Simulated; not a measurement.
# H_i (antibonding, by N) (−1) in a 72-atom cell of Ca3Al2N4 (C2/c), part 3 of 3

How does the lattice of Ca3Al2N4 (C2/c) respond to H_i (antibonding, by N) at charge −1, and which states lie at the filling edge? The model is a cell of 72 host atoms with 1 H put in.

Plane-wave PAW DFT, PBEsol; relaxation and single points of a defect supercell at fixed charge in a uniform background.

So far. Step 3 (Single point on the relaxed structure): Under PBEsol at the first k-point of a 2×2×2 shifted mesh, the highest filled state is spread over 11 of 73 atoms, and the lowest empty one, 2.49 eV above it, is spread over 45 of 73 atoms.

**4. One more run at this charge**

Level of this step: plane-wave DFT, revPBE; single point of a charged defect supercell on the structure relaxed with PBEsol, settings changed; PAW set soft_1.

The same structure is run with another model, to see what that does to the forces and levels; the change is named below.

File qm1.try0/input.yaml:

```yaml
crystal:
  lattice:
    - [-0.19577325, 8.20690592, 5.47275331]
    - [10.30594619, 0.0, 5.48629118]
    - [10.50171944, 8.20690592, 0.01353787]
  atoms:
    - { symbol: Ca, position: [0.21019342, 0.23372142, 0.15043626] }
    - { symbol: Ca, position: [0.21819484, 0.24290299, 0.64147731] }
    - { symbol: Ca, position: [0.7130895, 0.73842657, 0.1478898] }
    - { symbol: Ca, position: [0.71442703, 0.73659841, 0.64493069] }
    - { symbol: Ca, position: [0.28003046, 0.25826719, 0.35541904] }
    - { symbol: Ca, position: [0.28323894, 0.26240472, 0.85259422] }
    - { symbol: Ca, position: [0.77073566, 0.75190246, 0.35658211] }
    - { symbol: Ca, position: [0.78064051, 0.76229788, 0.85401632] }
    - { symbol: Ca, position: [0.32110203, 0.92511666, 0.07444928] }
    - { symbol: Ca, position: [0.32135507, 0.92273505, 0.57527087] }
    - { symbol: Ca, position: [0.82206158, 0.42646019, 0.07448382] }
    - { symbol: Ca, position: [0.82207858, 0.42367358, 0.57578961] }
    - { symbol: Ca, position: [0.17241617, 0.57418138, 0.42431572] }
    - { symbol: Ca, position: [0.17438011, 0.57191233, 0.92739486] }
    - { symbol: Ca, position: [0.67341738, 0.07267283, 0.42652364] }
    - { symbol: Ca, position: [0.67092692, 0.07459937, 0.92582319] }
    - { symbol: Ca, position: [0.09967428, 0.84734832, 0.03672289] }
    - { symbol: Ca, position: [0.10090249, 0.84898557, 0.53387121] }
    - { symbol: Ca, position: [0.60189733, 0.35148672, 0.03388341] }
    - { symbol: Ca, position: [0.60303169, 0.36729915, 0.52335731] }
    - { symbol: Ca, position: [0.39503809, 0.6474988, 0.46476928] }
    - { symbol: Ca, position: [0.39725834, 0.65112163, 0.96341949] }
    - { symbol: Ca, position: [0.89133172, 0.14965327, 0.46771198] }
    - { symbol: Ca, position: [0.88881128, 0.14324391, 0.97085827] }
    - { symbol: Al, position: [0.45266259, 0.63039413, 0.16370535] }
    - { symbol: Al, position: [0.45247019, 0.62920185, 0.66581556] }
    - { symbol: Al, position: [0.95292378, 0.13246006, 0.16269456] }
    - { symbol: Al, position: [0.95393709, 0.13182446, 0.66369438] }
    - { symbol: Al, position: [0.03819591, 0.8650941, 0.33758199] }
    - { symbol: Al, position: [0.04158477, 0.86579348, 0.83769324] }
    - { symbol: Al, position: [0.53897993, 0.36377857, 0.33837768] }
    - { symbol: Al, position: [0.53860085, 0.36427623, 0.84261295] }
    - { symbol: Al, position: [0.41022447, 0.99921447, 0.20571511] }
    - { symbol: Al, position: [0.40968653, 0.99775964, 0.70585899] }
    - { symbol: Al, position: [0.91275265, 0.49818548, 0.20542922] }
    - { symbol: Al, position: [0.91018791, 0.4964126, 0.70706879] }
    - { symbol: Al, position: [0.08926084, 0.50015902, 0.29204735] }
    - { symbol: Al, position: [0.08448255, 0.50061906, 0.79479142] }
    - { symbol: Al, position: [0.58526296, 0.00403224, 0.29240446] }
    - { symbol: Al, position: [0.58432565, 0.00452078, 0.79185325] }
    - { symbol: "N", position: [0.44000263, 0.50657042, 0.36695698] }
    - { symbol: "N", position: [0.45971481, 0.52063808, 0.86088793] }
    - { symbol: "N", position: [0.95663774, 0.01772288, 0.36032773] }
    - { symbol: "N", position: [0.95815303, 0.01809875, 0.85954501] }
    - { symbol: "N", position: [0.25386667, 0.66695324, 0.16824333] }
    - { symbol: "N", position: [0.25079459, 0.66528006, 0.67307408] }
    - { symbol: "N", position: [0.75084443, 0.16858498, 0.17240087] }
    - { symbol: "N", position: [0.75204726, 0.16729568, 0.67042974] }
    - { symbol: "N", position: [0.10804831, 0.40450715, 0.21289796] }
    - { symbol: "N", position: [0.10641047, 0.40987927, 0.71129187] }
    - { symbol: "N", position: [0.612901, 0.93107387, 0.19398025] }
    - { symbol: "N", position: [0.60748144, 0.91105316, 0.70975514] }
    - { symbol: "N", position: [0.07682709, 0.34030944, 0.49605083] }
    - { symbol: "N", position: [0.07628585, 0.34133043, 0.99681215] }
    - { symbol: "N", position: [0.57565818, 0.83966494, 0.49542969] }
    - { symbol: "N", position: [0.57543786, 0.84145513, 0.99590277] }
    - { symbol: "N", position: [0.38451082, 0.08751821, 0.29282113] }
    - { symbol: "N", position: [0.38756689, 0.08963438, 0.78845916] }
    - { symbol: "N", position: [0.90285648, 0.59076522, 0.28234144] }
    - { symbol: "N", position: [0.88836436, 0.58945079, 0.78891059] }
    - { symbol: "N", position: [0.41513397, 0.15677811, 0.00679785] }
    - { symbol: "N", position: [0.41915834, 0.15359947, 0.50388065] }
    - { symbol: "N", position: [0.92003347, 0.65649821, 0.00382096] }
    - { symbol: "N", position: [0.91676914, 0.65586733, 0.50541094] }
    - { symbol: "N", position: [0.03549213, 0.98014967, 0.14063854] }
    - { symbol: "N", position: [0.03575849, 0.97900715, 0.64161987] }
    - { symbol: "N", position: [0.53956311, 0.48065436, 0.13796041] }
    - { symbol: "N", position: [0.52915512, 0.46941613, 0.65625745] }
    - { symbol: "N", position: [0.24225506, 0.83346795, 0.32844453] }
    - { symbol: "N", position: [0.24364394, 0.83139198, 0.82947403] }
    - { symbol: "N", position: [0.74217609, 0.33495078, 0.32869298] }
    - { symbol: "N", position: [0.74258049, 0.33251122, 0.83033012] }
    - { symbol: H, position: [0.62490049, 0.62158986, 0.3781977] }
  host:
    repeats: [1, 1, 1]
    atoms:
      - { symbol: Ca, position: [0.21604011, 0.2379503, 0.1465317] }
      - { symbol: Ca, position: [0.21604011, 0.2379503, 0.6465317] }
      # ... 70 more atoms of the perfect host
total_charge: -1
basis:
  ecutwfc: 420
  xc_grid: 2
hamiltonian:
  xc: revpbe
  pseudopotentials: { kind: paw, paw: { folder: soft_1 } }
kpoints:
  mp_grid: { grid: [1, 1, 1], shift: [0.25, 0.25, 0.25] }
scf:
  occupations: { method: fixed }
  max_iter: 100
output:
  forces: true
  eigenvalues: true
  charged_corrections:
    epsilon: [[5.63, 0.0, 0.04], [0.0, 5.68, 0.0], [0.04, 0.0, 5.48]]
    static_epsilon: [[16.38, 0.0, -0.46], [0.0, 16.13, 0.0], [-0.46, 0.0, 22.65]]
    defect_position: [0.416075, 0.600323, 0.369555]
```

On the command line:

```
$ dft run input.yaml --threads 4 --pin off --max-ram 7536MiB --backend cpu --events-out ev --progress --plain --runs-dir out
```

Numbers of over 12 decimals in the logs are rounded to 6 here.

What it wrote:

```text
[...]
Crystal: 73 atoms, lattice volume = 943.400 Å³
Basis set: ecut = 420 eV, 18479 PW (Γ), exchange–correlation on 144×160×180 points (8 copies of the dense FFT grid, shifted against one another)
Bands: 298, of which v1, the nominal top of the filled ones, is band 225 counted from 1 (224 counted from 0)
Symmetry: 1 space group operations
[...]
k-points: 1
[...]
SCF iter   1: F=—  HF=-64733.720178 eV  |F-HF|=—  |Δ(HF+E_count)|=         —  Δρ=6.20e-2  dr2=5.76e1  ethr=3.10e-3  ⟨swp⟩=6.0  Hψ=967  notcnv=0  defer=69
[...]
SCF iter   3: F=—  HF=-64716.725775 eV  |F-HF|=—  |Δ(HF+E_count)|=    2.38e0  Δρ=1.35e-2  dr2=2.20e0  ethr=2.67e-3  ⟨swp⟩=2.0  Hψ=403  notcnv=0  defer=33
automatic band count: iteration 3 solves 260 bands in place of 298: the levels show a gap, and the empty bands left out lie too high to hold charge; the band table lists the bands solved (type scf.n_extra_bands for more)
SCF iter   4: F=—  HF=-64716.511174 eV  |F-HF|=—  |Δ(HF+E_count)|=   2.15e-1  Δρ=4.93e-3  dr2=1.74e-1  ethr=4.89e-4  ⟨swp⟩=2.0  Hψ=364  notcnv=0  defer=32
[...]
SCF iter  11: F=-64716.582858 eV  HF=-64716.582858 eV  |F-HF|=2.36e-8  |Δ(HF+E_count)|=   5.73e-7  Δρ=2.31e-6  dr2=6.52e-8  ethr=2.22e-11  ⟨swp⟩=16.0  Hψ=1232  notcnv=0
SCF 1 converged in 11 iterations: F = -64716.582858 eV  dr2 = 6.52e-8
[...]
SCF converged after 11 iterations
Free energy (F): -64716.582858 eV
[...]
Internal energy: -64716.582858 eV  (E = F + TS)
E sigma→0 (E₀):  -64716.582858 eV
Fermi energy:    8.954267 eV
[...]
--- Forces (eV/Å), atoms counted from 1 ---
  atom   1  Ca     0.02077181     0.04799941    -0.00122106
  atom   2  Ca     0.02501035     0.05449670    -0.04054268
  atom   3  Ca     0.01550451     0.03695384    -0.02239074
  [... 9 atoms left out ...]
  atom  13  Ca     0.02189101    -0.00946026    -0.00913501
  [... 6 atoms left out ...]
  atom  20  Ca     0.00545070    -0.02546161    -0.03280416
  atom  21  Ca    -0.01287387     0.05131032     0.01644364
  [... 3 atoms left out ...]
  atom  25  Al    -0.03013496     0.01998458    -0.00540551
  [... 5 atoms left out ...]
  atom  31  Al     0.00163174    -0.01198558     0.01004695
  [... 9 atoms left out ...]
  atom  41  N      0.04813925     0.02930011     0.00758362
  [... 14 atoms left out ...]
  atom  56  N     -0.01296360     0.03078653    -0.02189509
  [... 12 atoms left out ...]
  atom  69  N      0.00679654     0.03096165     0.01294493
  [... 3 atoms left out ...]
  atom  73  H      0.00344301    -0.02449841    -0.00234243
  max |Σ_I F_I| component: 5.02e-5 eV/Å
[...]
--- Band table (eV) ---
[...]
```

It took 17 s on 4 threads of Arm Neoverse V2, shared host; peak memory 1.7 GiB.

The change under test: hamiltonian.xc = "revpbe" (was "pbesol"). Keys that steer the run, such as step limits, occupations and the start, can differ too, as the input shows.

With another functional, other potentials or another cell content the total energies don't compare. The largest force component is 0.070 eV/Å, against 0.014 at the end of the first run.

From the caveats of place-levels on the PBEsol run of this state at a 2×2×2 shifted mesh, each cut to its opening words:

- charge −1: it parts from the run at its places by a charge that spreads by about 1.7 Å along one vector (1.4 Å or more is wide), by its potential at epsilon [[5.63, 0, [...]
- charge −1: its displacements don't fall off away from the defect: farther atoms stand 0.023 Å off the host's places

**5. Outcome**

```json
{
 "charge": "−1",
 "total moment": "none, the run has no spin polarisation",
 "energy gained in the first finished relaxation of this state as set up": "4.75 eV, from the start as set up",
 "largest displacement from the places given at the start": "2.20 Å",
 "neighbours of H73": "Ca 2.03, Ca 2.03, Ca 2.12, Ca 2.12, N 2.44, N 2.44 Å",
 "highest filled state at the first k-point": "spread over 11 of 73 atoms",
 "lowest empty state at the first k-point": "2.49 eV above it, spread over 45 of 73 atoms"
}
```

In words: At charge −1 the cell relaxes by 4.75 eV from its start (a figure that depends in part on that start) in its first finished relaxation; after the last one (PBEsol) atoms stand up to 2.20 Å from the places given at the start; at the first k-point the highest filled state is spread over 11 of 73 atoms and the lowest empty one lies 2.49 eV above it. place-levels (PBEsol) holds charge −1 at 0 μB, and puts (0/−1) at 0.71 eV (no change of the lowest state) above the valence top, with a gap of 2.49 eV. The energy fell by 4.753 eV from the randomly displaced start; against the sites as typed, H73 ends farthest off, by 2.20 Å, once the mean shift is taken out. H73 ends 2.20 Å from where it was put, so the defect's name tells the start alone. Against a neutral run at the same places, place-levels reads the difference in charge as wide (1.69 Å where it is widest against the cell, wide from 1.43 Å); the carrier so read can be that of either run. Limits: PBEsol makes the gap too small and tends to spread out bound carriers.

[Logs are printed without paths, hosts, clocks, repeated set-up lines and the standing remarks that a program may print on its own settings, such as how far it seeks lower states.]

[Hosts, paths, dates, database ids (printed as entryN), source tags and the programs' standing remarks are cut or masked in the printed files.]

[A defect's name tells the site on which it was built; relaxed atoms can leave that site.]

[For some hosts the program warned that the k-mesh of the response run may be too coarse for force constants and the static dielectric constant; such warnings are not shown here.]
